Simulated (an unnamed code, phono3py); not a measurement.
# CaO (Lime, Fm-3m): solver, mesh and scattering choices in phono3py, part 2 of 5

The second- and third-order constants of CaO (Lime) come from an earlier supercell run; what does phono3py make of them?

Experimental results on record:
- thermal conductivity 27 W/m/K near room temperature (given in “Combining the AFLOW GIBBS and Elastic Libraries to efficiently and robustly screen thermo-mechanical properties of solids”, 2017, arXiv:1611.05714)
- thermal conductivity 27 W/m/K near room temperature (given in “Predicting the lattice thermal conductivity of solids by solving the Boltzmann transport equation: AFLOW - AAPL an automated, accurate and efficient framework”, 2017, arXiv:1611.05481)

The unnamed code and phono3py 4.10.0; DFT r2SCAN, scalar-relativistic, plane waves, PAW; PAW set soft_1 (the session's first sound run).

So far, κ at 300 K (W/m/K): step 3 (relaxation-time solution) 30.0; step 5 (isotopes none) 31.8.

**6. Another q-mesh, third order supercell 3×3×3, supercell 6×6×6**

Level of this step: DFT r2SCAN, scalar-relativistic, plane waves, PAW; PAW set soft_1; phono3py on the unnamed code's force constants (phono3py).

The q-mesh of the transport sums changes, with the same scattering terms.

The input, phono3py.yaml:

```yaml
phono3py:
  version: "4.10.0"
  frequency_unit_conversion_factor: 15.633302
  symmetry_tolerance: 1.00000e-05

physical_unit:
  atomic_mass: "AMU"
  length: "angstrom"

space_group:
  type: "Fm-3m"
  number: 225
  Hall_symbol: "-F 4 2 3"

primitive_matrix:
- [  1.000000000000000,  0.000000000000000,  0.000000000000000 ]
- [  0.000000000000000,  1.000000000000000,  0.000000000000000 ]
- [  0.000000000000000,  0.000000000000000,  1.000000000000000 ]

supercell_matrix:
- [   3,   0,   0 ]
- [   0,   3,   0 ]
- [   0,   0,   3 ]

# [primitive_cell block left out]
unit_cell:
  lattice:
  - [     0.000000000000000,     2.397719060100000,     2.397719060100000 ] # a
  - [     2.397719060100000,     0.000000000000000,     2.397719060100000 ] # b
  - [     2.397719060100000,     2.397719060100000,     0.000000000000000 ] # c
  points:
  - symbol: Ca # 1
    coordinates: [  0.000000000000000,  0.000000000000000,  0.000000000000000 ]
    mass: 40.078000
    reduced_to: 1
  - symbol: O # 2
    coordinates: [  0.500000000000000,  0.500000000000000,  0.500000000000000 ]
    mass: 15.999000
    reduced_to: 2

# [supercell block left out]
phonon_supercell_matrix:
- [   6,   0,   0 ]
- [   0,   6,   0 ]
- [   0,   0,   6 ]

# [phonon_primitive_cell block left out]
# [phonon_supercell block left out]
nac:
  born_effective_charge:
  - # 1 (Ca)
    - [  2.326511265055114,  0.000000000000000,  0.000000000000000 ]
    - [  0.000000000000000,  2.326511265055115,  0.000000000000000 ]
    - [  0.000000000000000,  0.000000000000000,  2.326511265055115 ]
  - # 2 (O)
    - [ -2.326511265055114,  0.000000000000000,  0.000000000000000 ]
    - [  0.000000000000000, -2.326511265055115,  0.000000000000000 ]
    - [  0.000000000000000,  0.000000000000000, -2.326511265055115 ]
  dielectric_constant:
    - [  3.522235130276932,  0.000000000000000,  0.000000000000000 ]
    - [  0.000000000000000,  3.522235130276933,  0.000000000000000 ]
    - [  0.000000000000000,  0.000000000000000,  3.522235130276933 ]
  unit_conversion_factor: 14.399645
```

Launch:

```sh
phono3py phono3py.yaml --mesh 5 5 5 --br --isotope --ts 100 300 600
```

Log:

```text
[banner, memory and clock lines left out]
Rust backend (phonors) using rayon (8 threads).
Running in phono3py.load mode.
Spglib version 2.8.0
----------------------------- General settings -----------------------------
Run mode: conductivity-RTA
HDF5 data compression filter: gzip
Crystal structure was read from "phono3py.yaml".
Supercell (dim): [3 3 3]
Phonon supercell (dim-fc2): [6 6 6]
Primitive matrix:
  [1. 0. 0.]
  [0. 1. 0.]
  [0. 0. 1.]
Spacegroup: Fm-3m (225)
Use -v option to watch primitive cell, unit cell, and supercell structures.
NAC parameters were read from "phono3py.yaml".
fc3 was read from "fc3.hdf5".
fc2 was read from "fc2.hdf5".
----------------------------- Force constants ------------------------------
Max drift of fc3: 0.00000300 (yyy) 0.00000300 (yyy) 0.00000300 (yyy)
Max drift of fc2: -0.00000800 (yy) -0.00000800 (yy)
--------------------------- Calculation settings ---------------------------
Non-analytical term correction (NAC): True
NAC unit conversion factor:  14.39964
BZ integration: Tetrahedron-method
Temperature:  100.0  300.0  600.0
Cutoff frequency: 0.01
Mesh sampling: [ 5 5 5 ]
Generating grid system ... [ 5 5 5 ]
fc3-r2q-transformation over three atoms: True
--------------------------- Phonon calculations ----------------------------
  PRB 50, 13035(R) (1994), PRB 55, 10355 (1997)
  G-cutoff distance: 1.37, Number of G-points: 307, Lambda: 0.27
Running harmonic phonon calculations...
-------------------- Lattice thermal conductivity (RTA) --------------------
Running heat capacity calculations...
Running velocity calculations...
Running isotope scattering calculations with tetrahedron method...
======================= Grid point 0 (1/10) =======================
q-point: ( 0.00  0.00  0.00)
Boundary mean free path (millimeter): 1000.000
Mass variance parameters: 2.98e-04 3.36e-05
Number of triplets: 10
Frequency     group velocity (x, y, z)     |gv|
  -0.004   (   0.000    0.000    0.000)    0.000
  -0.004   (   0.000    0.000    0.000)    0.000
  -0.004   (   0.000    0.000    0.000)    0.000
   8.516   (   0.000    0.000    0.000)    0.000
   8.516   (   0.000    0.000    0.000)    0.000
   8.516   (   0.000    0.000    0.000)    0.000
======================= Grid point 1 (2/10) =======================
q-point: ( 0.20  0.00  0.00)
Boundary mean free path (millimeter): 1000.000
Mass variance parameters: 2.98e-04 3.36e-05
Number of triplets: 19
Frequency     group velocity (x, y, z)     |gv|
   3.312   ( -22.153   22.153   22.153)   38.371
   3.312   ( -22.153   22.153   22.153)   38.371
   5.700   ( -42.684   42.684   42.684)   73.930
   8.852   (  -4.691    4.691    4.691)    8.125
   8.852   (  -4.691    4.691    4.691)    8.125
  16.496   (   7.457   -7.457   -7.457)   12.916
[7 grid points left out]
======================= Grid point 40 (10/10) =======================
q-point: ( 0.60  0.40  0.20)
Boundary mean free path (millimeter): 1000.000
Mass variance parameters: 2.98e-04 3.36e-05
Number of triplets: 39
Frequency     group velocity (x, y, z)     |gv|
   6.514   (   0.000    1.507   23.005)   23.055
   7.381   (  -0.000   24.475   11.143)   26.892
   8.848   (  -0.000    0.641  -10.553)   10.572
   9.936   (   0.000   -1.890   16.471)   16.579
  10.022   (  -0.000   17.363    5.555)   18.230
  12.368   (   0.000   -6.846  -38.737)   39.338
=================== End of collection of collisions ===================
----------- Thermal conductivity (W/m-k) with tetrahedron method -----------
#  T(K)        xx         yy         zz         yz         xz         xy
  100.0      61.966     61.966     61.966     -0.000      0.000      0.000
  300.0      26.270     26.270     26.270     -0.000      0.000      0.000
  600.0      13.855     13.855     13.855     -0.000      0.000      0.000

Thermal conductivity related properties were written into
"kappa-m555.hdf5".
Summary of calculation was written in "phono3py.yaml".
```

Wall time 2.9 s (8 threads of Arm Neoverse V2, shared host); peak memory 0.14 GiB; 3 s of CPU time.

Numbers from this step:

* κ at 300 K: 26.27 W/m/K
* κ xx, yy, zz at 300 K: 26.27, 26.27, 26.27 W/m/K

W/m/K. Kappa, by row:

| T (K) | xx | yy | zz | yz | xz | xy |
| --- | --- | --- | --- | --- | --- | --- |
| 100 | 61.97 | 61.97 | 61.97 | 0 | 0 | 0 |
| 300 | 26.27 | 26.27 | 26.27 | 0 | 0 | 0 |
| 600 | 13.86 | 13.86 | 13.86 | 0 | 0 | 0 |

κ at 300 K goes from 30.0 in the base run to 26.3 W/(m K).

**7. Another q-mesh, third order supercell 3×3×3, supercell 6×6×6 (run 2)**

The q-mesh of the transport sums changes, with the same scattering terms.

phono3py.yaml is that of step 6.

Launch:

```sh
phono3py phono3py.yaml --mesh 7 7 7 --br --isotope --ts 100 300 600
```

Log:

```text
[banner, memory and clock lines left out]
Rust backend (phonors) using rayon (8 threads).
Running in phono3py.load mode.
Spglib version 2.8.0
----------------------------- General settings -----------------------------
Run mode: conductivity-RTA
HDF5 data compression filter: gzip
Crystal structure was read from "phono3py.yaml".
Supercell (dim): [3 3 3]
Phonon supercell (dim-fc2): [6 6 6]
Primitive matrix:
  [1. 0. 0.]
  [0. 1. 0.]
  [0. 0. 1.]
Spacegroup: Fm-3m (225)
Use -v option to watch primitive cell, unit cell, and supercell structures.
[...]
10.772   (   6.527  -19.095    0.000)   20.180
  11.567   ( -31.786   15.114   -0.000)   35.197
=================== End of collection of collisions ===================
----------- Thermal conductivity (W/m-k) with tetrahedron method -----------
#  T(K)        xx         yy         zz         yz         xz         xy
  100.0      75.754     75.754     75.754     -0.000      0.000      0.000
  300.0      24.811     24.811     24.811     -0.000      0.000      0.000
  600.0      12.750     12.750     12.750     -0.000      0.000      0.000

Thermal conductivity related properties were written into
"kappa-m777.hdf5".
Summary of calculation was written in "phono3py.yaml".
```

Elapsed: 3 s, on 8 threads; peak memory 0.13 GiB; 3.5 s of CPU time.

W/m/K. Kappa, by row:

| T (K) | xx | yy | zz | yz | xz | xy |
| --- | --- | --- | --- | --- | --- | --- |
| 100 | 75.75 | 75.75 | 75.75 | 0 | 0 | 0 |
| 300 | 24.81 | 24.81 | 24.81 | 0 | 0 | 0 |
| 600 | 12.75 | 12.75 | 12.75 | 0 | 0 | 0 |

This mesh is too coarse for the transport sums: κ at 300 K comes out at 24.8 against 30.0 W/(m K) in the base run.

**8. Another q-mesh, third order supercell 3×3×3, supercell 6×6×6 (run 3)**

The q-mesh of the transport sums changes, with the same scattering terms.

phono3py.yaml is that of step 7.

Launch:

```sh
phono3py phono3py.yaml --mesh 11 11 11 --br --isotope --ts 100 300 600
```

Log:

```text
[banner, memory and clock lines left out]
Rust backend (phonors) using rayon (8 threads).
Running in phono3py.load mode.
Spglib version 2.8.0
----------------------------- General settings -----------------------------
Run mode: conductivity-RTA
HDF5 data compression filter: gzip
Crystal structure was read from "phono3py.yaml".
Supercell (dim): [3 3 3]
Phonon supercell (dim-fc2): [6 6 6]
Primitive matrix:
  [1. 0. 0.]
  [0. 1. 0.]
  [0. 0. 1.]
Spacegroup: Fm-3m (225)
Use -v option to watch primitive cell, unit cell, and supercell structures.
[...]
10.723   (   4.133  -19.978    0.000)   20.401
  11.303   ( -29.605   11.109   -0.000)   31.621
=================== End of collection of collisions ===================
----------- Thermal conductivity (W/m-k) with tetrahedron method -----------
#  T(K)        xx         yy         zz         yz         xz         xy
  100.0      98.242     98.242     98.242     -0.000      0.000      0.000
  300.0      27.875     27.875     27.875     -0.000      0.000      0.000
  600.0      14.068     14.068     14.068     -0.000      0.000      0.000

Thermal conductivity related properties were written into
"kappa-m111111.hdf5".
Summary of calculation was written in "phono3py.yaml".
```

The job ended after 4.2 s (8 threads; peak memory 0.14 GiB; 10 s of CPU time).

W/m/K. Kappa, by row:

| T (K) | xx | yy | zz | yz | xz | xy |
| --- | --- | --- | --- | --- | --- | --- |
| 100 | 98.24 | 98.24 | 98.24 | 0 | 0 | 0 |
| 300 | 27.87 | 27.87 | 27.87 | 0 | 0 | 0 |
| 600 | 14.07 | 14.07 | 14.07 | 0 | 0 | 0 |

κ at 300 K goes from 30.0 in the base run to 27.9 W/(m K).

**9. Another q-mesh, third order supercell 3×3×3, supercell 6×6×6 (run 4)**

The q-mesh of the transport sums changes, with the same scattering terms.

phono3py.yaml is that of step 8.

Launch:

```sh
phono3py phono3py.yaml --mesh 15 15 15 --br --isotope --ts 100 300 600
```

Log:

```text
[banner, memory and clock lines left out]
Rust backend (phonors) using rayon (8 threads).
Running in phono3py.load mode.
Spglib version 2.8.0
----------------------------- General settings -----------------------------
Run mode: conductivity-RTA
HDF5 data compression filter: gzip
Crystal structure was read from "phono3py.yaml".
Supercell (dim): [3 3 3]
Phonon supercell (dim-fc2): [6 6 6]
Primitive matrix:
  [1. 0. 0.]
  [0. 1. 0.]
  [0. 0. 1.]
Spacegroup: Fm-3m (225)
Use -v option to watch primitive cell, unit cell, and supercell structures.
[...]
10.691   (   3.003  -20.274    0.000)   20.496
  11.184   ( -27.422    8.851   -0.000)   28.816
=================== End of collection of collisions ===================
----------- Thermal conductivity (W/m-k) with tetrahedron method -----------
#  T(K)        xx         yy         zz         yz         xz         xy
  100.0     110.963    110.963    110.963     -0.000      0.000      0.000
  300.0      29.535     29.535     29.535     -0.000      0.000      0.000
  600.0      14.805     14.805     14.805     -0.000      0.000      0.000

Thermal conductivity related properties were written into
"kappa-m151515.hdf5".
Summary of calculation was written in "phono3py.yaml".
```

Elapsed: 9.2 s, on 8 threads; peak memory 0.14 GiB.

κ at 300 K goes from 30.0 in the base run to 29.5 W/(m K).

**10. Another q-mesh, third order supercell 3×3×3, supercell 6×6×6 (run 5)**

The q-mesh of the transport sums changes, with the same scattering terms.

phono3py.yaml is that of step 9.

Launch:

```sh
phono3py phono3py.yaml --mesh 21 21 21 --br --isotope --ts 100 300 600
```

Log:

```text
[banner, memory and clock lines left out]
Rust backend (phonors) using rayon (8 threads).
Running in phono3py.load mode.
Spglib version 2.8.0
----------------------------- General settings -----------------------------
Run mode: conductivity-RTA
HDF5 data compression filter: gzip
Crystal structure was read from "phono3py.yaml".
Supercell (dim): [3 3 3]
Phonon supercell (dim-fc2): [6 6 6]
Primitive matrix:
  [1. 0. 0.]
  [0. 1. 0.]
  [0. 0. 1.]
Spacegroup: Fm-3m (225)
Use -v option to watch primitive cell, unit cell, and supercell structures.
[...]
10.502   (  -0.000  -13.402   23.437)   26.998
  11.147   (   0.000   -4.061  -29.066)   29.348
=================== End of collection of collisions ===================
----------- Thermal conductivity (W/m-k) with tetrahedron method -----------
#  T(K)        xx         yy         zz         yz         xz         xy
  100.0     118.395    118.395    118.395     -0.000      0.000      0.000
  300.0      30.239     30.239     30.239     -0.000      0.000      0.000
  600.0      15.083     15.083     15.083     -0.000      0.000      0.000

Thermal conductivity related properties were written into
"kappa-m212121.hdf5".
Summary of calculation was written in "phono3py.yaml".
```

Run time: 45 s. Hardware: 8 threads; peak memory 0.14 GiB.

W/m/K. Kappa, by row:

| T (K) | xx | yy | zz | yz | xz | xy |
| --- | --- | --- | --- | --- | --- | --- |
| 100 | 118.4 | 118.4 | 118.4 | 0 | 0 | 0 |
| 300 | 30.24 | 30.24 | 30.24 | 0 | 0 | 0 |
| 600 | 15.08 | 15.08 | 15.08 | 0 | 0 | 0 |

κ at 300 K goes from 30.0 in the base run to 30.2 W/(m K).

**11. Another q-mesh, third order supercell 3×3×3, supercell 6×6×6 (run 6)**

The q-mesh of the transport sums changes, with the same scattering terms.

phono3py.yaml is that of step 10.

Launch:

```sh
phono3py phono3py.yaml --mesh 25 25 25 --br --isotope --ts 100 300 600
```

Log:

```text
[banner, memory and clock lines left out]
Rust backend (phonors) using rayon (8 threads).
Running in phono3py.load mode.
Spglib version 2.8.0
----------------------------- General settings -----------------------------
Run mode: conductivity-RTA
HDF5 data compression filter: gzip
Crystal structure was read from "phono3py.yaml".
Supercell (dim): [3 3 3]
Phonon supercell (dim-fc2): [6 6 6]
Primitive matrix:
  [1. 0. 0.]
  [0. 1. 0.]
  [0. 0. 1.]
Spacegroup: Fm-3m (225)
Use -v option to watch primitive cell, unit cell, and supercell structures.
[...]
10.528   (  -0.000  -14.659   22.505)   26.858
  11.099   (   0.000   -3.316  -27.242)   27.443
=================== End of collection of collisions ===================
----------- Thermal conductivity (W/m-k) with tetrahedron method -----------
#  T(K)        xx         yy         zz         yz         xz         xy
  100.0     117.407    117.407    117.407     -0.000      0.000      0.000
  300.0      29.954     29.954     29.954     -0.000      0.000      0.000
  600.0      14.938     14.938     14.938     -0.000      0.000      0.000

Thermal conductivity related properties were written into
"kappa-m252525.hdf5".
Summary of calculation was written in "phono3py.yaml".
```

Run time: 2 min. Hardware: 8 threads; peak memory 0.15 GiB.

κ at 300 K goes from 30.0 in the base run to 29.9 W/(m K).

**12. Mesh convergence**

This step: DFT r2SCAN, scalar-relativistic, plane waves, PAW; PAW set soft_1 (phono3py 4.10.0).

Series, by row:

| mesh points along each axis | kappa at 100 K (W/m/K) | kappa at 300 K (W/m/K) | kappa at 600 K (W/m/K) | seconds |
| --- | --- | --- | --- | --- |
| 5 | 61.97 | 26.27 | 13.86 | 2.88 |
| 7 | 75.75 | 24.81 | 12.75 | 3.02 |
| 11 | 98.24 | 27.87 | 14.07 | 4.15 |
| 15 | 111 | 29.53 | 14.8 | 9.17 |
| 21 | 118.4 | 30.24 | 15.08 | 44.76 |
| 25 | 117.4 | 29.95 | 14.94 | 118.2 |

(Continued in part 3 of 5.)

[Logs are printed without paths, hosts, clocks, repeated set-up lines and the standing remarks that a program may print on its own settings, such as how far it seeks lower states.]

[Hosts, paths, dates, database ids (printed as entryN), source tags and the programs' standing remarks are cut or masked in the printed files.]

[A step with changed settings may run another functional than the one named; its input shows which.]
